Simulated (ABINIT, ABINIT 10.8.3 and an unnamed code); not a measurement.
## CsPbCl3 (Pm-3m): Bethe-Salpeter spectra with ABINIT

Wanted: excitons and ε₂ of CsPbCl3 (Pm-3m), with cost.

Program: ABINIT 10.8.3 and the unnamed code. Level of theory: PBEsol and many-body steps on it, plane waves. Results are calculated unless marked as measured.

This is a report of a sequence of runs, with most program output left out.

## (1) The starting structure

Symmetry: Pm-3m, No. 221, cubic system. The conventional cell has a = 5.605 Å, b = 5.605 Å, c = 5.605 Å, α = 90.00°, β = 90.00°, γ = 90.00°. Nearest to Cs lie 12 Cl at 3.96 Å. Pb has 6 Cl at 2.80 Å nearest. Nearest to Cl lie 2 Pb at 2.80 Å and 4 Cs at 3.96 Å. Farther neighbours and most contacts between anions are not listed.

The cell and positions come from the Crystallography Open Database and are kept as given unless a step says otherwise. Spin-orbit coupling is left out unless a step names it.

## (2) Empty states on the mesh, 2×2×2 mesh, 122 bands

This step: ABINIT 10.8.3; DFT, PBEsol, plane waves, norm-conserving pseudopotentials.

The sums over transitions need many empty states on a uniform mesh; this step solves for them.

File run.abi:

```
acell 3*1.0 Angstrom
rprim 
  5.605000000000 0.000000000000 0.000000000000
  0.000000000000 5.605000000000 0.000000000000
  0.000000000000 0.000000000000 5.605000000000
ntypat 3
znucl 55 82 17
natom 5
typat 1 2 3 3 3
xred 
  0.000000000000 0.000000000000 0.000000000000
  0.500000000000 0.500000000000 0.500000000000
  0.500000000000 0.500000000000 0.000000000000
  0.000000000000 0.500000000000 0.500000000000
  0.500000000000 0.000000000000 0.500000000000
pp_dirpath "pseudos"
pseudos "Cs.upf, Pb.upf, Cl.upf"
ecut 32
ngkpt 2 2 2
nshiftk 1
shiftk 0 0 0
kptopt 1
chksymbreak 0
iscf -2
irdden 1
istwfk *1
nband 122
nbdbuf 10
tolwfr 1e-09
nstep 60
prtvol 0
indata_prefix "in"
outdata_prefix "out"
tmpdata_prefix "tmp"
```

Command:

```sh
$ OMP_NUM_THREADS=1 mpirun -n 4 abinit run.abi > log
```

Numbers from this step:

* gap: 1.798 eV
* k of the valence top: 0.5, 0.5, 0.5
* k of the conduction bottom: 0.5, 0.5, 0.5
* least direct gap: 1.798 eV
* k points computed: 4
* lowest point of the top converged band, above the valence top: 29.77 eV

On this mesh the gap is 1.798 eV.

The density comes from a self-consistent run that is not shown.

## (3) Screening, 2×2×2 mesh, 112 bands, screening to 98 eV

The RPA dielectric matrix is built and inverted for each q.

This step: RPA screening on PBEsol, plane waves, norm-conserving pseudopotentials.

Edit run.abi of step 2 so:

```diff
@@ -23,10 +23,11 @@
 chksymbreak 0
-iscf -2
-irdden 1
 istwfk *1
-nband 122
-nbdbuf 10
-tolwfr 1e-09
-nstep 60
-prtvol 0
+occopt 1
+irdwfk 1
+optdriver 3
+nband 112
+ecuteps 3.6
+inclvkb 2
+awtr 1
+symchi 1
 indata_prefix "in"
```

This step gave:

```yaml
eps_infinity_with_local_fields_on_this_mesh_along_the_program_s_q_direction: 8.014
the_same_without_local_fields: 9.103
plasma_frequency: 20.18 eV
plane_waves_in_the_screening_matrix: 389
```

Local fields lower ε∞ by 12 %. On a Γ-centred mesh this coarse the value itself is usually too large, while a short band sum pulls it down.

## (4) Self-energy, 2×2×2 mesh, 112 bands, screening to 98 eV

The self-energy is evaluated for the states that the input lists, and the levels follow from it, in one-shot runs by the linearised quasiparticle equation.

This step: G0W0 on PBEsol, plane waves, norm-conserving pseudopotentials.

Edit run.abi of step 3 so:

```diff
@@ -26,8 +26,17 @@
 irdwfk 1
-optdriver 3
+optdriver 4
 nband 112
+gwcalctyp 0
+ecutsigx 32
+symsigma 1
+nkptgw 2
+kptgw 
+  0.5000000000 0.5000000000 0.5000000000
+  0.0000000000 0.0000000000 0.0000000000
+bdgw 
+  23 29
+  24 29
 ecuteps 3.6
-inclvkb 2
-awtr 1
-symchi 1
+irdscr 1
+ppmodel 1
 indata_prefix "in"
```

Numbers from this step:

```yaml
g0w0_gap_on_the_points_computed: 3.150 eV
starting_gap_on_the_mesh: 1.798 eV
k_of_the_valence_top: 0.5, 0.5, 0.5
k_of_the_conduction_bottom: 0.5, 0.5, 0.5
least_direct_g0w0_gap_on_the_computed_points: 3.150 eV
```

The gap on the mesh goes from 1.80 eV to 3.15 eV, a correction of +1.35 eV.

The gap opens by 1.352 eV; the next steps shift the empty bands rigidly by 1.352 eV.

## (5) Excitons

Light makes an electron and a hole together. The Bethe-Salpeter equation adds their screened attraction and their exchange, in a window of bands around the gap.

This step: Bethe-Salpeter equation on PBEsol with a scissors shift, plane waves, norm-conserving pseudopotentials.

Edit run.abi of step 4 so:

```diff
@@ -26,17 +26,17 @@
 irdwfk 1
-optdriver 4
-nband 112
-gwcalctyp 0
-ecutsigx 32
-symsigma 1
-nkptgw 2
-kptgw 
-  0.5000000000 0.5000000000 0.5000000000
-  0.0000000000 0.0000000000 0.0000000000
-bdgw 
-  23 29
-  24 29
+optdriver 99
+bs_calctype 1
+mbpt_sciss 1.352 eV
+bs_loband 18
+nband 36
+bs_exchange_term 1
+bs_coulomb_term 11
+bs_coupling 0
+bs_algorithm 1
+bs_freq_mesh 0 9 0.05 eV
+zcut 0.15 eV
 ecuteps 3.6
+ecutwfn 16
+inclvkb 2
 irdscr 1
-ppmodel 1
 indata_prefix "in"
```

This step gave:

```
direct gap of the transition levels                            : 3.150 eV
transitions in the window                                      : 720
first strong exciton (over a fiftieth of the strongest listed) : 2.593 eV
lowest state                                                   : 2.593 eV
binding of the lowest state below the direct gap               : 0.5575 eV
Coulomb term of one mesh cell                                  : 0.4552 eV
```

The binding is 1.2 times the screened Coulomb term of one mesh cell (0.46 eV), so it is not shown settled.

The lowest state lies at 2.593 eV, 0.557 eV under the direct gap.

Lines within 3 meV are set at the lowest of them, and the highest group, which the list may cut short, is left out. Lines of the exciton spectrum (strongest = 100):

| position (eV) | lines merged | oscillator strength, relative |
| --- | --- | --- |
| 2.592 | 3 | 100 |
| 3.932 | 3 | 55 |
| 4.190 | 3 | 0.0 |
| 4.750 | 3 | 0.0 |
| 4.758 | 3 | 11 |

The ε₂ has structure finer than the step of the table below, so its rows give means over 0.25 eV, whole bins alone (the curve runs from 0 to 9 eV). Peaks (eV: height): BSE 2.600: 33.8, 3.950: 18.9, 5.100: 8.63; no electron-hole interaction 3.150: 18.4, 4.550: 19.4, 5.950: 17.1, 6.500: 8.91; Kohn-Sham, no shift 1.800: 18.4, 3.200: 19.5, 4.600: 17.1, 5.150: 8.90, 8.150: 3.92.

Mean over the three Cartesian directions of q; broadening 0.15 eV; transition window only. Limits: finite bands, cutoff and mesh; no spin-orbit coupling; coarse k mesh; exciton not shown settled in the k mesh. ε₂ against photon energy; means over each step:

| photon energy (eV) | BSE | no electron-hole interaction | Kohn-Sham, no shift |
| --- | --- | --- | --- |
| 0.25 | 0.0540 | 0.0210 | 0.0927 |
| 0.50 | 0.114 | 0.0433 | 0.205 |
| 0.75 | 0.186 | 0.0684 | 0.372 |
| 1.00 | 0.283 | 0.0982 | 0.677 |
| 1.25 | 0.426 | 0.136 | 1.42 |
| 1.50 | 0.663 | 0.187 | 4.28 |
| 1.75 | 1.12 | 0.261 | 14.4 |
| 2.00 | 2.22 | 0.380 | 7.73 |
| 2.25 | 6.17 | 0.596 | 2.46 |
| 2.50 | 23.7 | 1.08 | 1.75 |
| 2.75 | 18.0 | 2.61 | 2.50 |
| 3.00 | 4.90 | 10.1 | 7.53 |
| 3.25 | 2.69 | 12.7 | 16.1 |
| 3.50 | 3.18 | 3.60 | 5.59 |
| 3.75 | 9.20 | 1.87 | 2.79 |
| 4.00 | 14.5 | 2.01 | 3.42 |
| 4.25 | 4.60 | 4.40 | 4.29 |
| 4.50 | 3.02 | 14.9 | 12.5 |
| 4.75 | 5.06 | 9.67 | 10.0 |
| 5.00 | 6.58 | 3.23 | 6.46 |
| 5.25 | 5.42 | 3.13 | 6.68 |
| 5.50 | 2.00 | 3.58 | 3.29 |
| 5.75 | 1.73 | 8.18 | 2.46 |
| 6.00 | 1.21 | 13.7 | 1.27 |
| 6.25 | 1.26 | 6.21 | 0.950 |
| 6.50 | 1.85 | 7.71 | 0.793 |
| 6.75 | 2.02 | 4.13 | 1.23 |
| 7.00 | 0.920 | 2.79 | 1.22 |
| 7.25 | 0.779 | 1.74 | 1.63 |
| 7.50 | 0.893 | 1.00 | 2.25 |
| 7.75 | 1.93 | 0.851 | 3.05 |
| 8.00 | 1.58 | 0.971 | 3.24 |
| 8.25 | 2.03 | 1.36 | 3.30 |
| 8.50 | 2.75 | 1.30 | 1.95 |
| 8.75 | 2.62 | 2.01 | 1.75 |

## (6) Triplet (no exchange term)

Edit run.abi of step 5 so:

```diff
@@ -29,5 +29,5 @@
 mbpt_sciss 1.352 eV
-bs_loband 18
-nband 36
-bs_exchange_term 1
+bs_loband 20
+nband 29
+bs_exchange_term 0
 bs_coulomb_term 11
@@ -35,3 +35,3 @@
 bs_algorithm 1
-bs_freq_mesh 0 9 0.05 eV
+bs_freq_mesh 0 7 0.05 eV
 zcut 0.15 eV
```

The lowest triplet lies at 2.464 eV; without spin-orbit coupling triplets are dark, so no spectrum is read.

## (7) Beyond Tamm-Dancoff

Edit run.abi of step 6 so:

```diff
@@ -31,5 +31,5 @@
 nband 29
-bs_exchange_term 0
+bs_exchange_term 1
 bs_coulomb_term 11
-bs_coupling 0
+bs_coupling 1
 bs_algorithm 1
```

This step gave:

```
direct gap of the transition levels              : 3.150 eV
transitions in the window                        : 168
lowest state                                     : 2.6 eV
binding of the lowest state below the direct gap : 0.5500 eV
Coulomb term of one mesh cell                    : 0.4552 eV
```

The binding is 1.2 times the screened Coulomb term of one mesh cell (0.46 eV), so it is not shown settled.

The lowest state lies at 2.600 eV, 0.550 eV under the direct gap.

## (8) Dielectric constant by perturbation theory

This step: unnamed code; DFT, PBEsol, linear response to an electric field, plane waves, PAW.

The response to a uniform field gives ε∞, a yardstick for the screening that GW builds on its mesh.

File input.yaml:

```yaml
crystal:
  lattice:
    - [5.605, 0.0, 0.0]
    - [0.0, 5.605, 0.0]
    - [0.0, 0.0, 5.605]
  atoms:
    - { symbol: Cs, position: [0.0, 0.0, 0.0] }
    - { symbol: Pb, position: [0.5, 0.5, 0.5] }
    - { symbol: Cl, position: [0.5, 0.5, 0.0] }
    - { symbol: Cl, position: [0.0, 0.5, 0.5] }
    - { symbol: Cl, position: [0.5, 0.0, 0.5] }
kpoints:
  mp_grid: { grid: [4, 4, 4] }
hamiltonian:
  xc: pbesol
scf:
  occupations: { method: fixed }
dielectric: {}
```

Command:

```sh
$ dft run input.yaml --threads 4 --pin off --max-ram 7372MiB --backend cpu --events-out ev --progress --plain --runs-dir out
```

Elapsed: 25 s, on 4 threads; peak memory 0.79 GiB.

The field response gives a mean ε∞ of 4.07, which the model screening below takes as its input.

## (9) Model screening

This step: ABINIT 10.8.3; Bethe-Salpeter equation on PBEsol with a scissors shift, plane waves, norm-conserving pseudopotentials.

Edit run.abi of step 7 so:

```diff
@@ -29,9 +29,9 @@
 mbpt_sciss 1.352 eV
-bs_loband 20
-nband 29
+bs_loband 18
+nband 36
 bs_exchange_term 1
-bs_coulomb_term 11
-bs_coupling 1
-bs_algorithm 1
-bs_freq_mesh 0 7 0.05 eV
+bs_coulomb_term 21
+bs_coupling 0
+bs_algorithm 2
+bs_freq_mesh 0 9 0.05 eV
 zcut 0.15 eV
@@ -40,3 +40,6 @@
 inclvkb 2
-irdscr 1
+mdf_epsinf 4.07
+irdden 1
+bs_haydock_niter 300
+bs_haydock_tol -0.02 0
 indata_prefix "in"
```

Command:

```sh
$ OMP_NUM_THREADS=1 mpirun -n 4 abinit run.abi > log
```

This step gave:

```yaml
direct_gap_of_the_transition_levels: 3.150 eV
transitions_in_the_window: 720
coulomb_term_of_one_mesh_cell: 0.8961 eV
```

The ε₂ has structure finer than the step of the table below, so its rows give means over 0.25 eV, whole bins alone (the curve runs from 0 to 9 eV). Peaks (eV: height): BSE 2.300: 26.5, 3.650: 21.7, 4.900: 12.6; no electron-hole interaction 3.150: 18.4, 4.550: 19.4, 5.950: 17.1, 6.500: 8.91; Kohn-Sham, no shift 1.800: 18.4, 3.200: 19.5, 4.600: 17.1, 5.150: 8.90, 8.150: 3.92.

Mean over the three Cartesian directions of q; broadening 0.15 eV; transition window only. Limits: finite bands, cutoff and mesh; no spin-orbit coupling; coarse k mesh; exciton not shown settled in the k mesh. The ε₂ by photon energy; means over each step:

| photon energy (eV) | BSE | no electron-hole interaction | Kohn-Sham, no shift |
| --- | --- | --- | --- |
| 0.25 | 0.0631 | 0.0210 | 0.0927 |
| 0.50 | 0.134 | 0.0433 | 0.205 |
| 0.75 | 0.224 | 0.0684 | 0.372 |
| 1.00 | 0.353 | 0.0982 | 0.677 |
| 1.25 | 0.561 | 0.136 | 1.42 |
| 1.50 | 0.962 | 0.187 | 4.28 |
| 1.75 | 1.94 | 0.261 | 14.4 |
| 2.00 | 5.61 | 0.380 | 7.73 |
| 2.25 | 20.2 | 0.596 | 2.46 |
| 2.50 | 12.6 | 1.08 | 1.75 |
| 2.75 | 3.75 | 2.61 | 2.50 |
| 3.00 | 2.48 | 10.1 | 7.53 |
| 3.25 | 3.69 | 12.7 | 16.1 |
| 3.50 | 12.3 | 3.60 | 5.59 |
| 3.75 | 14.8 | 1.87 | 2.79 |
| 4.00 | 4.40 | 2.01 | 3.42 |
| 4.25 | 2.99 | 4.40 | 4.29 |
| 4.50 | 4.93 | 14.9 | 12.5 |
| 4.75 | 7.93 | 9.67 | 10.0 |
| 5.00 | 8.89 | 3.23 | 6.46 |
| 5.25 | 3.18 | 3.13 | 6.68 |
| 5.50 | 1.92 | 3.58 | 3.29 |
| 5.75 | 2.05 | 8.18 | 2.46 |
| 6.00 | 1.63 | 13.7 | 1.27 |
| 6.25 | 2.05 | 6.21 | 0.950 |
| 6.50 | 1.25 | 7.71 | 0.793 |
| 6.75 | 0.795 | 4.13 | 1.23 |
| 7.00 | 0.723 | 2.79 | 1.22 |
| 7.25 | 1.12 | 1.74 | 1.63 |
| 7.50 | 1.54 | 1.00 | 2.25 |
| 7.75 | 1.51 | 0.851 | 3.05 |
| 8.00 | 2.05 | 0.971 | 3.24 |
| 8.25 | 3.19 | 1.36 | 3.30 |
| 8.50 | 2.38 | 1.30 | 1.95 |
| 8.75 | 2.43 | 2.01 | 1.75 |

## (10) Empty states on the mesh, 4×4×4 mesh, 43 bands

This step: DFT, PBEsol, plane waves, norm-conserving pseudopotentials.

Edit run.abi of step 9 so:

```diff
@@ -18,28 +18,15 @@
 ecut 32
-ngkpt 2 2 2
+ngkpt 4 4 4
 nshiftk 1
-shiftk 0 0 0
-kptopt 1
+shiftk 0.11 0.21 0.31
+kptopt 3
 chksymbreak 0
+iscf -2
+irdden 1
 istwfk *1
-occopt 1
-irdwfk 1
-optdriver 99
-bs_calctype 1
-mbpt_sciss 1.352 eV
-bs_loband 18
-nband 36
-bs_exchange_term 1
-bs_coulomb_term 21
-bs_coupling 0
-bs_algorithm 2
-bs_freq_mesh 0 9 0.05 eV
-zcut 0.15 eV
-ecuteps 3.6
-ecutwfn 16
-inclvkb 2
-mdf_epsinf 4.07
-irdden 1
-bs_haydock_niter 300
-bs_haydock_tol -0.02 0
+nband 43
+nbdbuf 4
+tolwfr 1e-09
+nstep 60
+prtvol 0
 indata_prefix "in"
```

Numbers from this step:

```
gap                                                           : 2.109 eV
k of the valence top                                          : -0.4725, -0.4475, -0.4225
k of the conduction bottom                                    : -0.4725, -0.4475, -0.4225
least direct gap                                              : 2.109 eV
k points computed                                             : 64
lowest point of the top converged band, above the valence top : 7.897 eV
```

On this mesh the gap is 2.109 eV.

## (11) Denser, shifted k mesh (4×4×4)

This step: Bethe-Salpeter equation on PBEsol with a scissors shift, plane waves, norm-conserving pseudopotentials.

Edit run.abi of step 10 so:

```diff
@@ -23,10 +23,23 @@
 chksymbreak 0
-iscf -2
+istwfk *1
+occopt 1
+irdwfk 1
+optdriver 99
+bs_calctype 1
+mbpt_sciss 1.352 eV
+bs_loband 18
+nband 36
+bs_exchange_term 1
+bs_coulomb_term 21
+bs_coupling 0
+bs_algorithm 2
+bs_freq_mesh 0 9 0.05 eV
+zcut 0.15 eV
+ecuteps 3
+ecutwfn 16
+inclvkb 2
+mdf_epsinf 4.07
 irdden 1
-istwfk *1
-nband 43
-nbdbuf 4
-tolwfr 1e-09
-nstep 60
-prtvol 0
+bs_haydock_niter 300
+bs_haydock_tol -0.02 0
 indata_prefix "in"
```

Numbers from this step:

```
direct gap of the transition levels : 3.460 eV
transitions in the window           : 5760
Coulomb term of one mesh cell       : 0.4480 eV
```

Mean over the three Cartesian directions of q; broadening 0.15 eV; transition window only. Limits: finite bands, cutoff and mesh; no spin-orbit coupling; exciton not shown settled in the k mesh. Table of ε₂ by photon energy; read off at these points:

| photon energy (eV) | BSE | no electron-hole interaction | Kohn-Sham, no shift |
| --- | --- | --- | --- |
| 0.000 | 0 | 0 | 0 |
| 0.250 | 0.0094 | 0.0048 | 0.0131 |
| 0.500 | 0.0193 | 0.00977 | 0.0273 |
| 0.750 | 0.0302 | 0.0150 | 0.0441 |
| 1.000 | 0.0429 | 0.0209 | 0.0658 |
| 1.250 | 0.0584 | 0.0275 | 0.0974 |
| 1.500 | 0.0786 | 0.0353 | 0.152 |
| 1.750 | 0.106 | 0.0449 | 0.278 |
| 2.000 | 0.149 | 0.0572 | 0.791 |
| 2.250 | 0.221 | 0.0739 | 1.22 |
| 2.500 | 0.371 | 0.0984 | 1.43 |
| 2.750 | 0.840 | 0.139 | 1.69 |
| 3.000 | 2.75 | 0.223 | 2.60 |
| 3.050 | 2.93 | 0.252 | 2.99 |
| 3.250 | 2.44 | 0.490 | 3.48 |
| 3.500 | 3.33 | 1.33 | 3.29 |
| 3.750 | 4.19 | 1.17 | 3.09 |
| 3.950 | 5.85 | 1.64 | 3.35 |
| 4.000 | 5.67 | 1.66 | 3.36 |
| 4.250 | 3.92 | 2.05 | 3.81 |
| 4.300 | 3.76 | 2.30 | 3.84 |
| 4.500 | 3.71 | 3.53 | 3.50 |
| 4.750 | 3.70 | 3.34 | 3.26 |
| 5.000 | 4.43 | 3.20 | 2.99 |
| 5.250 | 3.39 | 3.33 | 3.06 |
| 5.500 | 3.13 | 3.68 | 2.54 |
| 5.650 | 2.67 | 3.85 | 2.41 |
| 5.750 | 2.45 | 3.59 | 2.35 |
| 6.000 | 2.22 | 3.51 | 2.38 |
| 6.250 | 1.85 | 3.08 | 2.41 |
| 6.500 | 1.85 | 3.14 | 2.32 |
| 6.750 | 2.08 | 2.73 | 2.21 |
| 7.000 | 2.00 | 2.41 | 2.15 |
| 7.250 | 1.93 | 2.36 | 2.18 |
| 7.500 | 1.71 | 2.43 | 2.38 |
| 7.750 | 2.27 | 2.41 | 3.02 |
| 7.950 | 2.03 | 2.26 | 3.32 |
| 8.000 | 2.04 | 2.23 | 3.30 |
| 8.250 | 1.94 | 2.20 | 2.94 |
| 8.500 | 2.56 | 2.16 | 2.50 |
| 8.550 | 2.64 | 2.17 | 2.40 |
| 8.750 | 2.14 | 2.23 | 2.17 |
| 9.000 | 2.12 | 2.68 | 1.92 |

## (12) Empty states on the mesh, 4×4×4 mesh, 43 bands

This step: DFT, PBEsol, plane waves, norm-conserving pseudopotentials.

Edit run.abi of step 11 so:

```diff
@@ -23,23 +23,10 @@
 chksymbreak 0
+iscf -2
+irdden 1
 istwfk *1
-occopt 1
-irdwfk 1
-optdriver 99
-bs_calctype 1
-mbpt_sciss 1.352 eV
-bs_loband 18
-nband 36
-bs_exchange_term 1
-bs_coulomb_term 21
-bs_coupling 0
-bs_algorithm 2
-bs_freq_mesh 0 9 0.05 eV
-zcut 0.15 eV
-ecuteps 3
-ecutwfn 16
-inclvkb 2
-mdf_epsinf 4.07
-irdden 1
-bs_haydock_niter 300
-bs_haydock_tol -0.02 0
+nband 43
+nbdbuf 4
+tolwfr 1e-09
+nstep 60
+prtvol 0
 indata_prefix "in"
```

Numbers from this step:

```
gap                                                           : 2.109 eV
k of the valence top                                          : -0.4725, -0.4475, -0.4225
k of the conduction bottom                                    : -0.4725, -0.4475, -0.4225
least direct gap                                              : 2.109 eV
k points computed                                             : 64
lowest point of the top converged band, above the valence top : 7.897 eV
```

On this mesh the gap is 2.109 eV.

(Continued in part 2 of 2.)

[Paths, hosts, dates, memory and timing lines, banners, echoed tables and standing remarks are left out of the program output.]

[Logs are printed without paths, hosts, clocks, repeated set-up lines and the standing remarks that a program may print on its own settings, such as how far it seeks lower states.]

[Runs of the session that timed out or met a known fault of the program may be left out.]

[Hosts, paths, dates, database ids (printed as entryN), source tags and the programs' standing remarks are cut or masked in the printed files.]

[G0W0 gaps are taken among the corrected bands and points alone; a level outside them can change the order at an edge.]

[Where the unnamed code stands beside ABINIT at settings called matched, ABINIT's density can come from a denser mesh and the files from another edition; pairs whose starting gaps differed by over 0.03 eV were left out, so agreement reads better than it is.]
